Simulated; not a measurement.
# The substitutional impurity Hf_Mg in MgO (Fm-3m) at charge 0, part 2 of 2

Aim: the structure, spin and electronic states of Hf_Mg in MgO (Fm-3m) with charge 0. The model is a cell of 54 host atoms with 1 Mg taken out and 1 Hf put in.

Plane-wave PAW DFT, r2SCAN; relaxation and single points of a defect supercell.

So far: The starting structure; Relaxing the atoms, r2SCAN.

### 3. Levels and charges at this geometry

Level of this step: plane-wave PAW DFT, r2SCAN; single point of a neutral defect supercell on the structure relaxed with r2SCAN; PAW set soft_1.

The relaxed structure is kept and the sampling changed to a 2×2×2 shifted mesh. This run also reports how far each state near the gap is spread.

The sampling is now a 2×2×2 shifted mesh.

Contents of q0.point/input.yaml:

```yaml
crystal:
  checkpoint: "../q0.relax.run"
  host: checkpoint
basis:
  ecutwfc: 500
  xc_grid: 2
hamiltonian:
  xc: r2scan
  pseudopotentials: { kind: paw, paw: { folder: soft_1 } }
kpoints:
  mp_grid: { grid: [2, 2, 2], shift: [0.5, 0.5, 0.5] }
scf:
  occupations: { method: fermi_dirac, width: 0.01 }
  max_iter: 100
output:
  forces: true
  eigenvalues: true
  charged_corrections:
    epsilon: 3.24
    static_epsilon: 10.37
    defect_position: [0.666667, 0.666667, 0.333333]
  eigenstates: { localisation: true }
  populations: true
  band_densities: [{ bands: [v1, v1] }, { bands: [c1, c1] }]
  write_density: true
  write_potential: true
  volumetric_format: npy
checkpoint:
  read: "../q0.relax.run"
  write: "../q0.point.run"
  compress: false
  write_wavefunctions: false
  write_every: 100000
```

Command:

```sh
$ dft run input.yaml --threads 4 --pin off --max-ram 7536MiB --backend cpu --events-out ev --progress --plain --runs-dir out
```

Numbers of over 12 decimals in the logs are rounded to 6 here.

The log of the run:

```text
[...]
crystal.checkpoint: the structure is that of <dir>, a `relax` run, at its step 10: its result, under r2scan at a charge of 0 e; 54 atoms read, 0 with a starting moment; crystal.structure_sha256 for this input is
[...]
Crystal: 54 atoms, lattice volume = 502.776 Å³
Basis set: ecut = 500 eV, 12675 PW (Γ), exchange–correlation on 144×144×144 points (8 copies of the dense FFT grid, shifted against one another)
Bands: 278, of which v1, the nominal top of the filled ones, is band 224 counted from 1 (223 counted from 0)
Symmetry: 1 space group operations
[...]
k-points: 4 of 8 (time reversal used)
[...]
Stability of the state it starts from, as read at its close in the unpolarized treatment: not read negative (Ritz values of 1 − χ₀K, real part plus size of imaginary part, from 0.92 to 1.4, by its mixing steps under no symmetry)
[...]
SCF iter   9: F=-81256.580805 eV  HF=-81256.580805 eV  |F-HF|=3.93e-10  |Δ(HF+E_count)|=   5.14e-9  Δρ=1.04e-6  dr2=6.12e-9  dr2_τ=4.52e-10  ethr=2.23e-11  ⟨swp⟩=13.8  Hψ=7967  notcnv=0
SCF 1 converged in 9 iterations: F = -81256.580805 eV  dr2 = 6.12e-9
[...]
SCF converged after 9 iterations
Free energy (F): -81256.580805 eV
[...]
Internal energy: -81256.580725 eV  (E = F + TS)
E sigma→0 (E₀):  -81256.580765 eV
Entropy (-TS):   -0.000080 eV (-0.001 meV/atom)
Fermi energy:    14.520638 eV
[...]
--- Forces (eV/Å), atoms counted from 1 ---
  atom   1  Mg     0.02596762     0.00419986    -0.09211249
  atom   2  O      0.00499020     0.00439469     0.02043504
  [... 12 atoms left out ...]
  atom  15  Mg     0.00820925    -0.11524065    -0.09764465
  [... 12 atoms left out ...]
  atom  28  O     -0.01757927     0.00489290    -0.47016592
  [... 3 atoms left out ...]
  atom  32  O     -0.00103284    -0.25785620    -0.00139878
  [... 1 atom left out ...]
  atom  34  O      0.47487147    -0.00389776     0.01690685
  [... 4 atoms left out ...]
  atom  39  Mg    -0.13724194     0.00159368    -0.13932067
  [... 4 atoms left out ...]
  atom  44  O     -0.46663194     0.00251389    -0.01588767
  atom  45  Mg     0.13677739    -0.00166990     0.13513620
  atom  46  O      0.00397324     0.25924589     0.00177830
  [... 3 atoms left out ...]
  atom  50  O      0.01471941    -0.00358074     0.47138924
  atom  51  Hf     0.00129029     0.00114851    -0.01038080
  [... 3 atoms left out ...]
  max |Σ_I F_I| component: 3.32e-2 eV/Å
--- Band table (eV) ---
[...]
[... further k-points left out ...]
--- Löwdin populations: 54 sites ---
  site symbol       q [e]
     0     Mg      8.4378
     1      O      7.4287
  [... 12 atoms left out ...]
    14     Mg      8.4331
  [... 12 atoms left out ...]
    27      O      7.2615
  [... 3 atoms left out ...]
    31      O      7.1915
  [... 1 atom left out ...]
    33      O      7.2612
  [... 4 atoms left out ...]
    38     Mg      8.4354
  [... 4 atoms left out ...]
    43      O      7.2615
    44     Mg      8.4354
    45      O      7.1915
  [... 3 atoms left out ...]
    49      O      7.2613
    50     Hf     25.5808
  [... 3 atoms left out ...]
  spilling = 0.008146 (of n_electrons = 448.000000)
--- Band densities, each state counted as filled ---
  window                                       electrons  max residual (eV)  cut levels
  bands: [v1, v1]                               2.000000            8.3e-10           0
  bands: [c1, c1]                               2.000000             9.0e-5           0
```

Wall time 84 s (4 threads of Intel Xeon Platinum 8175M at 2.50GHz (Skylake/Cascade Lake), shared host); peak memory 3.6 GiB; 4.8 min of CPU time.

Under r2SCAN at a 2×2×2 shifted mesh the largest force component on this structure is 0.47 eV/Å, so it isn't at rest in these settings.

From eigenstates.tsv, first k-point; energies on the run's zero. The participation number counts the atoms that a state is spread over, of 54; bands count from 0.

```csv
spin,band,energy (eV),occupation,participation,largest share on,share
both,218,7.742,2.00,30.7,O30,0.04
both,219,7.849,2.00,27.1,O30,0.05
both,220,7.872,2.00,24.5,O22,0.08
both,221,8.142,2.00,29.4,O16,0.05
both,222,8.188,2.00,25.9,O12,0.08
both,223,14.126,2.00,16.5,Hf51,0.21
both,224,14.590,0.00,8.2,Hf51,0.33
both,225,14.863,0.00,3.3,Hf51,0.53
both,226,14.935,0.00,3.2,Hf51,0.54
both,227,16.267,0.00,51.6,Hf51,0.03
both,228,16.860,0.00,46.8,O6,0.05
```

Under r2SCAN at the first k-point of a 2×2×2 shifted mesh, the highest filled state is spread over 16 of 54 atoms, and the lowest empty one, 0.46 eV above it, is spread over 8 of 54 atoms.

Valence electrons by atom (Löwdin), nearest atoms first, with the excess over far atoms of the same element, which can also hold differences between inequivalent host sites (the log counts sites from 0):

```csv
atom,distance from the centre (Å),electrons,excess
Hf51,0.01,25.581,-
O46,2.08,7.191,-0.236
O32,2.09,7.192,-0.236
O50,2.21,7.261,-0.167
O44,2.21,7.262,-0.166
O34,2.22,7.261,-0.167
O28,2.22,7.261,-0.166
Mg39,2.95,8.435,-0.005
```

Smooth density of the highest filled band in the ac plane at fractional y = 0.667, through the centre, with atoms of Mg and Hf within 0.45 Å of it.

Ten steps, logarithmic in the rise over the least value, from '0' (0.00 Å⁻³) to '9' (0.32 Å⁻³), each cell a mean:
```
0000000000000000010000110
0000000000000000000000010
0000000000000000000000000
0000000000000000000000000
0000000000000000000000000
0000000000000000000000000
0000000000110000000000000
0000000010010000000000000
0000000001000000000000000
0000001100000000111100000
0000000110012320122210000
0000000000024552133321000
0000000000035786244432100
0000000000025799555543210
0000000000002589756543210
0000000000111137875332210
0100000000123456688620000
0000000000123456579963100
0000000000123345448975200
0000000000012334314664200
1000000000001223211343200
1100000000000112110111000
0110000000000000000000000
1000000000000000000000001
```
Columns run along a (8.9 Å), rows up along c (8.9 Å). Atoms in or near the plane, at fractional coordinates: Mg at (0.01, 0.99), Mg at (0.00, 0.33), Mg at (0.00, 0.67), Mg at (0.33, 0.00), Mg at (0.33, 0.34), Mg at (0.32, 0.68), Mg at (0.67, 0.00), Hf at (0.67, 0.33), Mg at (0.66, 0.67).

Smooth density of the lowest empty band in the ac plane at fractional y = 0.667, through the centre, with atoms of Mg and Hf within 0.45 Å of it.

Values in Å⁻³, 13 rows by 16 columns, each cell a mean:
```
0.00 0.00 0.00 0.00 0.00 0.00 0.00 0.00 0.00 0.00 0.00 0.00 0.00 0.00 0.00 0.00
0.00 0.00 0.00 0.00 0.00 0.00 0.00 0.00 0.00 0.00 0.00 0.00 0.00 0.00 0.00 0.00
0.00 0.00 0.00 0.00 0.00 0.00 0.00 0.00 0.00 0.00 0.00 0.00 0.00 0.00 0.00 0.00
0.00 0.00 0.00 0.00 0.00 0.00 0.00 0.00 0.00 0.00 0.00 0.00 0.00 0.00 0.00 0.00
0.00 0.00 0.00 0.00 0.00 0.00 0.00 0.00 0.00 0.00 0.00 0.00 0.00 0.00 0.00 0.00
0.00 0.00 0.00 0.00 0.00 0.00 0.00 0.00 0.01 0.01 0.01 0.00 0.00 0.00 0.00 0.00
0.00 0.00 0.00 0.00 0.00 0.00 0.00 0.01 0.03 0.05 0.06 0.04 0.01 0.00 0.00 0.00
0.00 0.00 0.00 0.00 0.00 0.00 0.00 0.02 0.05 0.09 0.14 0.22 0.08 0.01 0.00 0.00
0.00 0.00 0.00 0.00 0.00 0.00 0.00 0.02 0.07 0.19 0.15 0.18 0.16 0.04 0.01 0.00
0.00 0.00 0.00 0.00 0.00 0.00 0.00 0.00 0.03 0.13 0.23 0.11 0.09 0.04 0.01 0.00
0.00 0.00 0.00 0.00 0.00 0.00 0.00 0.00 0.00 0.02 0.06 0.06 0.04 0.02 0.01 0.00
0.00 0.00 0.00 0.00 0.00 0.00 0.00 0.00 0.00 0.00 0.01 0.01 0.01 0.01 0.00 0.00
0.00 0.00 0.00 0.00 0.00 0.00 0.00 0.00 0.00 0.00 0.00 0.00 0.00 0.00 0.00 0.00
```
Columns run along a (8.9 Å), rows up along c (8.9 Å). Atoms in or near the plane, at fractional coordinates: Mg at (0.01, 0.99), Mg at (0.00, 0.33), Mg at (0.00, 0.67), Mg at (0.33, 0.00), Mg at (0.33, 0.34), Mg at (0.32, 0.68), Mg at (0.67, 0.00), Hf at (0.67, 0.33), Mg at (0.66, 0.67).

Electrostatic potential energy in the ac plane at fractional y = 0.667, through the centre, with atoms of Mg and Hf within 0.45 Å of it. With pseudopotentials it is smooth inside the atoms' cores, unlike the true potential.

Ten even steps from '0' (-79 eV) to '9' (12 eV), each cell a mean:
```
0169998510589996103899983
5469999865699999645899998
9889999998999999988999999
9999999999999999999999999
9999999999999999999999999
8999997679999986789999977
4799985126999972148999852
0389996102799982005999850
0279998511699997214899983
5579999876799999766899998
9899999999999999999999999
9999999999999999999999999
9999999999999988899999999
8999997789999876679999987
3799985226999866667999852
0389996102799976776899950
0169998411699986676799984
5579999865799998666789998
9889999998999999877899999
9999999999999999999999999
9999999999999999999999999
8999998789999987899999988
4799996226999984358999963
0389996101799983015999960
```
Columns run along a (8.9 Å; values clipped at the 3rd and 97th percentile), rows up along c (8.9 Å). Atoms in or near the plane, at fractional coordinates: Mg at (0.01, 0.99), Mg at (0.00, 0.33), Mg at (0.00, 0.67), Mg at (0.33, 0.00), Mg at (0.33, 0.34), Mg at (0.32, 0.68), Mg at (0.67, 0.00), Hf at (0.67, 0.33), Mg at (0.66, 0.67).

From the caveats of place-levels on the r2SCAN run of this state at a 2×2×2 shifted mesh, each cut to its opening words:

- charge 0: its alignment with the host at atomic sites is doubtful: the cell is too small to show whether the defect's potential has decayed: take a larger one

### 4. Outcome

```
charge                                                                 : 0
total moment                                                           : none, the run has no spin polarisation
energy over the lowest state of this charge, uncorrected               : 0.67 eV
energy gained in the first finished relaxation of this state as set up : 1.29 eV, from the randomly displaced start
largest displacement from the ideal sites                              : 0.17 Å
neighbours of Hf51                                                     : O 2.09, O 2.09, O 2.21, O 2.21, O 2.21, O 2.21 Å
move of Hf51 off its site                                              : 0.00 Å
highest filled state at the first k-point                              : spread over 16 of 54 atoms
lowest empty state at the first k-point                                : 0.46 eV above it, spread over 8 of 54 atoms
```

**Reading.** At charge 0 the cell relaxes by 1.29 eV from its start (a figure that depends in part on that start) in its first finished relaxation; after the last one (r2SCAN) atoms stand up to 0.17 Å from the ideal sites; at the first k-point the highest filled state is spread over 16 of 54 atoms and the lowest empty one lies 0.46 eV above it. place-levels (r2SCAN) holds charge 0 at 2 μB (lowest) and 0 μB (0.67 eV over the lowest), and puts (+1/0) at 5.56 eV and (0/−1) at 5.68 eV (with band filling) above the valence top, with a gap of 5.68 eV. Another run of this charge, with another spin or start, lies 0.67 eV lower under r2SCAN at a 2×2×2 shifted mesh, so this is not the ground state. The energy fell by 1.293 eV from the randomly displaced start; against the sites as typed, O44 ends farthest off, by 0.17 Å, once the mean shift is taken out. Keep in mind: the images are only 8.9 Å apart; r2SCAN makes the gap too small and tends to spread out bound carriers; spin–orbit coupling, which can matter with heavy atoms, is left out; force components of up to 0.47 eV/Å remain in a run at the final settings.

[Logs are printed without paths, hosts, clocks, repeated set-up lines and the standing remarks that a program may print on its own settings, such as how far it seeks lower states.]

[Hosts, paths, dates, database ids (printed as entryN), source tags and the programs' standing remarks are cut or masked in the printed files.]

[A defect's name tells the site on which it was built; relaxed atoms can leave that site.]

[For some hosts the program warned that the k-mesh of the response run may be too coarse for force constants and the static dielectric constant; such warnings are not shown here.]
